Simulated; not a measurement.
## HfS2 (P-3m1): phonons and vibrational spectra

Task: relax HfS2 (P-3m1), then find its harmonic phonons.

Main program and level: unnamed code; DFT PBEsol, scalar-relativistic, plane waves, PAW.

The experiments to compare with:

For HfS2, 1T layered (bulk crystal), “Stress-Tuned Optical Transitions in Layered 1T-MX2 (M=Hf, Zr, Sn; X=S, Se) Crystals” (2022, pmc:9565717) quotes earlier work: lattice constant a (a, quoted experimental value) 3.63 Å [Literature value; measurement temperature not stated.]; lattice constant c (c, quoted experimental value) 5.86 Å [Literature value; measurement temperature not stated.].

“Stress-Tuned Optical Transitions in Layered 1T-MX2 (M= Hf, Zr, Sn; X= S, Se) Crystals” (2022, arxiv:2210.12074) quotes from earlier work for HfS2, 1T octahedral layered (bulk crystal): band gap (fundamental indirect gap, quoted from earlier experiment) 1.96 eV [Literature value; other experiments cited in the same table give 1.80 and 1.87 eV.].

This is a report of a sequence of runs, with most program output left out.

## 1. Starting point

It takes space group P-3m1 (No. 164, trigonal). Conventional cell: a = 3.640 Å, b = 3.640 Å, c = 6.056 Å, α = 90.00°, β = 90.00°, γ = 120.00°. Hf has 6 S at 2.54 Å nearest. Nearest to S lie 3 Hf at 2.54 Å. Farther neighbours and most contacts between anions are not listed.

## 2. Bringing the structure to rest

The cell and atoms are relaxed, since residual forces and stress would shift the frequencies.

input.yaml

```yaml
crystal:
  lattice:
    - [3.63966418, 0.0, 0.0]
    - [-1.81983209, 3.1520416411, 0.0]
    - [0.0, 0.0, 6.05556247]
  atoms:
    - { symbol: Hf, position: [0.0, 0.0, 0.0] }
    - { symbol: S, position: [0.66666667, 0.33333333, 0.76395205] }
    - { symbol: S, position: [0.33333333, 0.66666667, 0.23604795] }
kpoints:
  mp_grid: { grid: [9, 9, 4] }
hamiltonian:
  xc: pbesol
scf:
  occupations: { method: gaussian, width: 0.02 }
output:
  forces: true
  stress: true
  eigenvalues: true
  write_density: true
  write_potential: true
  elf: true
  volumetric_format: npy
relax:
  adjacent_minimum: "off"
  f_tol: 0.005
  max_steps: 80
  cell: { stress_tol: 0.05 }
```

Started as:

```console
$ dft run input.yaml --threads 4 --pin off --max-ram 14336MiB --backend cpu --events-out ev --progress --plain --runs-dir out
```

It took 8.1 s on 4 threads of Arm Neoverse V2, shared host; peak memory 0.42 GiB; 29 s of CPU time.

Step by step:

| step | energy less that of the first step (eV) | largest force component (eV/Å) | pressure (GPa) | volume (Å³) |
| --- | --- | --- | --- | --- |
| 1 | 0.0000 | 0.0126 | -1.48 | 69.47 |
| 2 | 0.0013 | 0.1753 | 0.53 | 65.61 |
| 3 | -0.0123 | 0.0144 | -0.02 | 67.22 |
| 4 | -0.0126 | 0.0019 | -0.02 | 66.86 |
| 5 | -0.0128 | 0.0056 | 0.00 | 66.48 |
| 6 | -0.0128 | 0.0017 | 0.00 | 66.48 |
| 7* | -0.0124 | 0.0014 | 0.00 | 66.48 |

Relaxation steps marked * repeat the geometry before them on a plane-wave basis chosen anew for their cell, so energy and pressure can jump there. Relaxation step 2 was tried and not accepted.

The run keeps the 12 symmetry operations that it works with, so distortions that break them were not tested.

| conventional cell, symmetrised | before | after | change |
| --- | --- | --- | --- |
| a (Å) | 3.640 | 3.593 | -1.3 % |
| b (Å) | 3.640 | 3.593 | -1.3 % |
| c (Å) | 6.056 | 5.946 | -1.8 % |
| volume (Å³/atom) | 23.16 | 22.16 | -4.3 % |

The atoms that moved most (Å, as changes of fractional coordinates times the final cell):

| atom | dx | dy | dz | length |
| --- | --- | --- | --- | --- |
| S3 | 0.000 | 0.000 | 0.046 | 0.046 |
| S2 | 0.000 | 0.000 | -0.046 | 0.046 |

Final coordinates:

```xyz
3
Lattice="3.5929 0.0000 0.0000 -1.7964 3.1115 0.0000 0.0000 0.0000 5.9464" Properties=species:S:1:pos:R:3 pbc="T T T"
Hf    0.0000    0.0000    0.0000
S     1.7964    1.0372    4.4971
S     0.0000    2.0743    1.4493
```

This step gave:

```
pressure           : -0.001881 GPa
gap on the k-mesh  : 0.9615 eV
volume per atom    : 22.16 Å³
direct gap on mesh : 1.821 eV
```

Electrostatic potential energy in the ac plane at fractional y = 0.000, with atoms of Hf within 0.2 Å of it. With pseudopotentials it is smooth inside the atoms' cores, unlike the true potential.

Values in eV, 23 rows by 14 columns, each cell a mean:
```
-28 -30 -30 -17  -1   6  10  11   9   5  -5 -21 -31 -30
-32 -31 -24 -10   2   7  10  11  10   7   0 -14 -26 -31
-24 -20 -12  -1   5   8  10  10  10   8   4  -4 -14 -22
 -6  -3   1   5   8   9   9   9   9   9   8   4   0  -4
  5   6   7   9  10   9   8   7   8   9  10   9   7   5
 10  10  11  11  11  10   8   7   8  10  11  11  11  10
 12  12  13  13  12  11   9   9  10  11  12  13  13  12
 14  14  14  14  13  12  11  11  12  12  13  14  14  14
 14  14  14  14  14  13  13  13  13  14  14  14  14  14
 15  15  15  15  15  14  14  14  14  14  15  15  15  15
 15  15  15  15  15  15  15  15  15  15  15  15  15  15
 15  15  15  15  15  15  15  15  15  15  15  15  15  15
 15  15  15  15  15  14  14  14  14  15  15  15  15  15
 15  15  15  14  14  14  13  13  13  14  14  14  15  15
 14  14  14  14  13  12  12  11  12  13  13  14  14  14
 13  13  13  13  12  11  10   9  10  11  12  13  13  13
 10  11  11  12  11  10   8   8   8  10  11  12  11  11
  6   7   8  10  10   9   8   7   8   9  10   9   8   6
 -3  -1   3   6   9   9   9   8   9   9   8   6   2  -1
-19 -15  -8   1   6   9  10  10  10   8   5  -1  -9 -17
-32 -30 -22  -8   3   8  10  11  10   7   1 -12 -24 -31
-29 -31 -30 -16  -1   6  10  11   9   6  -4 -20 -30 -31
-25 -29 -32 -20  -3   6  10  11   9   5  -6 -24 -32 -28
```
Columns run along a (3.6 Å; values clipped at the 3rd and 97th percentile), rows up along c (5.9 Å). Atoms in or near the plane, at fractional coordinates: Hf at (0.00, 0.00).

ELF in the ac plane at fractional y = 0.000, with atoms of Hf within 0.2 Å of it. It is the smooth field of the valence electrons, not physical close to the nuclei.

Ten even steps from '_' (0.01) to '@' (0.84), each cell a mean:
```
@@@@@@++....::--::..::##@@@@
@@@@##==..::==++==::::++%%@@
##**==::::++######==::::++**
::::..::++##%%%%%%##==....::
____..==##%%@@@@@@%%**--..__
____::++##@@@@@@@@%%##==..__
__..::==##%%@@@@@@%%**==..__
____..--**##%%%%%%##++--..__
______::==++******++--..____
________..::----::::..______
____________________________
____________________________
________......::....________
______..--++****++==--..____
____..--++##%%%%%%##++::..__
____::==##%%@@@@%%%%**--..__
____::++##%%@@@@@@%%##==..__
____..==##%%@@@@@@%%**--..__
......::++%%%%@@%%##++::....
**++--::--**##%%##++::::--++
@@@@##--..--++**++::..==##@@
@@@@@@++....----::..::**@@@@
@@@@@@**::..::::....::##@@@@
```
Columns run along a (3.6 Å), rows up along c (5.9 Å). Atoms in or near the plane, at fractional coordinates: Hf at (0.00, 0.00).

Valence density in the ac plane at fractional y = 0.000, with atoms of Hf within 0.2 Å of it. It is the smooth field of the valence electrons, not physical close to the nuclei.

Ten steps, logarithmic in the rise over the least value, from '_' (0 e/Å³) to '@' (33 e/Å³), each cell a mean:
```
@@%%##==....______..::++##@@
####++--..............--**##
++==--::..............::--++
::::......................::
______................______
________..............______
__________..........________
____________......__________
____________________________
____________________________
____________________________
____________________________
____________________________
____________________________
______________..____________
__________..........________
________..............______
________..............______
............................
==--::..................--==
##**++--..............--++##
@@%%**==....______..::==##%%
@@@@##==....______..::++##@@
```
Columns run along a (3.6 Å), rows up along c (5.9 Å). Atoms in or near the plane, at fractional coordinates: Hf at (0.00, 0.00).

In this step the volume went from 23.16 to 22.16 Å³/atom.

## 3. Relaxing to small forces for the phonons

Phonons need a cell at rest on their own settings, so the relaxation is repeated with tight tolerances on forces and stress, using the mesh and the filling of the phonon run that follows.

input.yaml

```yaml
crystal:
  lattice:
    - [3.5928724946, 0.0, 0.0]
    - [-1.7964362473, 3.1115188529, 0.0]
    - [0.0, 0.0, 5.9463616126]
  atoms:
    - { symbol: Hf, position: [0.0, 0.0, 0.0] }
    - { symbol: S, position: [0.6666666667, 0.3333333333, 0.7562732401] }
    - { symbol: S, position: [0.3333333333, 0.6666666667, 0.2437267599] }
kpoints:
  mp_grid: { grid: [9, 9, 4] }
hamiltonian:
  xc: pbesol
scf:
  occupations: { method: fixed }
output:
  forces: true
  stress: true
  eigenvalues: true
relax:
  adjacent_minimum: "off"
  f_tol: 0.001
  max_steps: 60
  cell: { stress_tol: 0.01 }
```

Wall time 4 s (4 threads); peak memory 0.41 GiB; 14 s of CPU time.

Little changed from the start: no atom moved by 0.005 Å and no cell edge by 0.1 %.

Numbers from this step:

| Quantity | Value |
| --- | --- |
| pressure | -9.74e-5 GPa |
| gap on the k-mesh | 0.9618 eV |

The largest force component left is 0.040 meV/Å and the pressure is 0.000 GPa, within the tolerances set. The cell now holds 22.16 Å³/atom.

## 4. Linear response at the zone centre

The zone centre is the only wavevector solved here; it holds the modes that light can see, as far as symmetry allows. The response to a homogeneous field gives the Born charges and the dielectric tensor.

input.yaml

```yaml
crystal:
  lattice:
    - [3.5930514579, 0.0, 0.0]
    - [-1.796525729, 3.1116738397, 0.0]
    - [0.0, 0.0, 5.9459698503]
  atoms:
    - { symbol: Hf, position: [0.0, 0.0, 0.0] }
    - { symbol: S, position: [0.6666666667, 0.3333333333, 0.7562906862] }
    - { symbol: S, position: [0.3333333333, 0.6666666667, 0.2437093138] }
kpoints:
  mp_grid: { grid: [9, 9, 4] }
hamiltonian:
  xc: pbesol
scf:
  occupations: { method: fixed }
output:
  eigenvalues: true
phonons:
  method: dfpt
  dielectric: true
  rigid_motions: translations
```

It took 91 s on 4 threads; peak memory 1.3 GiB.

This step gave:

```yaml
sum_rule_residual_before_enforcement: 1.77e-4 eV/Å²
miss_of_the_charge_sum_rule: 0.004329 e
estimated_error_of_the_dielectric_tensor: 0.03502
estimated_error_of_the_born_charges: 0.05166 e
point_group: -3m
highest_optical_mode_at_the_zone_centre_no_lo_to_term: 323.4 cm⁻¹
lowest_optical_zone_centre_mode: 150.0 cm⁻¹
mean_high_frequency_dielectric_constant: 9.015
largest_born_charge_third_of_the_trace: 5.145 e
mean_static_dielectric_constant: 30.66
top_of_the_zone_centre_spectrum_with_the_field: 323.4 cm⁻¹
```

Without the LO-TO term. Patterns of degenerate modes are one choice out of their space. The modes at Γ (shares of kinetic energy by element, %):

| mode | frequency (cm⁻¹) | symmetry | Hf % | S % |
| --- | --- | --- | --- | --- |
| 1 | 0.0 | acoustic | 74 | 26 |
| 2 | 0.0 | acoustic | 74 | 26 |
| 3 | 0.0 | acoustic | 74 | 26 |
| 4 | 150.0 | Eu | 26 | 74 |
| 5 | 150.0 | Eu | 26 | 74 |
| 6 | 257.4 | Eg | 0 | 100 |
| 7 | 257.4 | Eg | 0 | 100 |
| 8 | 304.6 | A2u | 26 | 74 |
| 9 | 323.4 | A1g | 0 | 100 |

Displacements in mode 4 (150.0 cm⁻¹), the largest set to 1:
```
Hf1  0.00 -0.36  0.00
S2   0.00  1.00  0.00
S3   0.00  1.00  0.00
```

Displacements in mode 9 (323.4 cm⁻¹), the largest set to 1:
```
Hf1  0.00  0.00  0.00
S2   0.00  0.00  1.00
S3   0.00  0.00 -1.00
```

Optical modes at the zone centre, without and with the macroscopic field of the longitudinal modes; each column is sorted by frequency, so a row need not hold one and the same mode. Modes with and without the field, by row:

| rank among optical modes | no field (cm⁻¹) | q along (1, 0, 0) (cm⁻¹) | q along (0, 0, 1) (cm⁻¹) |
| --- | --- | --- | --- |
| 1 | 150 | 150 | 150 |
| 2 | 150 | 257.4 | 150 |
| 3 | 257.4 | 257.4 | 257.4 |
| 4 | 257.4 | 298.6 | 257.4 |
| 5 | 304.6 | 304.6 | 320.7 |
| 6 | 323.4 | 323.4 | 323.4 |

Born charge (rows field, columns displacement) (e), principal values of the symmetric part by kind of site:

| atom | atoms with these values | low | middle | high | mean |
| --- | --- | --- | --- | --- | --- |
| Hf1 | 1 | 1.85 | 6.79 | 6.79 | 5.14 |
| S2 | 2 | -3.40 | -3.40 | -0.92 | -2.57 |

In full for S2:

```
-3.40  0.00  0.00
 0.00 -3.40  0.00
 0.00  0.00 -0.92
```

High-frequency dielectric tensor:

```
10.86  0.00  0.00
 0.00 10.86  0.00
 0.00  0.00  5.33
```

Static dielectric tensor (ions relaxed, fixed cell):

```
43.04  0.00  0.00
 0.00 43.04  0.00
 0.00  0.00  5.91
```

Transverse modes. Lines of the infrared spectrum (strongest = 100):

| position (cm⁻¹) | label | relative intensity |
| --- | --- | --- |
| 150 | Eu | 100 |
| 257 | Eg | 0.0 |
| 305 | A2u | 3.7 |
| 323 | A1g | 0.0 |

Before it was imposed, the acoustic sum rule was missed by 1.8e-4 eV/Å² and the charge sum rule by 0.0043 e. Small misses are needed for a sound result but don't prove that mesh and cutoff are converged. The lowest optical mode is real, 150 cm⁻¹.

The log warns of the k mesh: “the force constants stand on the 9×9×4 k-mesh, whose period is 12.00 times the interband length at k = (0.0000, 0.0000, 0.0000), direct gap 1.941 eV, under 14: take them and everything formed from them as unconverged”.

## 5. Results

```json
{
  "space group after relaxation (within 0.01 Å)": "P-3m1",
  "volume per atom": "22.2 Å³",
  "gap on the k-mesh": "0.962 eV",
  "highest optical mode at the zone centre (no LO-TO term)": "323 cm⁻¹",
  "top of the zone-centre spectrum with the field": "323 cm⁻¹",
  "lowest optical zone-centre mode": "150 cm⁻¹",
  "mean high-frequency dielectric constant": "9.02",
  "mean static dielectric constant": "30.7",
  "largest Born charge (third of the trace)": "5.14 e",
  "imaginary modes at Γ (the only wavevector solved)": "none"
}
```

The structure is stable against zone-centre distortions, since no mode there is imaginary; other wavevectors were not solved, so zone-boundary instabilities are untested. Without the field, the optical modes at Γ span 150 to 323 cm⁻¹. No dispersion was computed. The highest mode in this list at Γ, 323.4 cm⁻¹, is mostly motion of S (100 % of the kinetic energy). The macroscopic field leaves the top of the zone-centre spectrum where it is. Lattice motion raises the mean dielectric constant from 9.015 to 30.66. The strongest infrared line is at 150 cm⁻¹. With the field response the log warns that the k mesh is coarse for the force constants too, so the frequencies may not be converged. Spin-orbit coupling is left out, which can matter for the heavy elements here. These are harmonic frequencies at zero temperature: anharmonic shifts, linewidths and thermal expansion are left out.

Calculation against experiment:

| quantity | measured | PBEsol, PAW |
| --- | --- | --- |
| lattice constant a (Å) | 3.63 | 3.593 (-1.0 %) |
| lattice constant c (Å) | 5.86 | 5.946 (+1.5 %) |
| band gap (gap on the k-mesh) (eV) | 1.96 | 0.96 (-1.00 eV) |

Measured values from pmc:9565717 (2022) and arxiv:2210.12074 (2022).

**Verdict.** The lattice constant a is off by -1.0 %: fair agreement. The lattice constant c is off by +1.5 %: fair agreement. The band gap is off by -1.00 eV. Local and semilocal functionals usually give gaps below the measured ones. The computed gap is read on a k-mesh, which can miss the band edges. Spin-orbit coupling, left out here, can change the gap with such heavy elements. Zero-point and thermal motion shift the measured gap. The grades are ours: good and fair within 0.7 and 1.5 % for the lattice constant a and 0.8 and 2 % for the lattice constant c. Zero-point motion and thermal expansion are not in the computed lattice constants.

[Logs are printed without paths, hosts, clocks, repeated set-up lines and the standing remarks that a program may print on its own settings, such as how far it seeks lower states.]

[Hosts, paths, dates, database ids (printed as entryN), source tags and the programs' standing remarks are cut or masked in the printed files.]
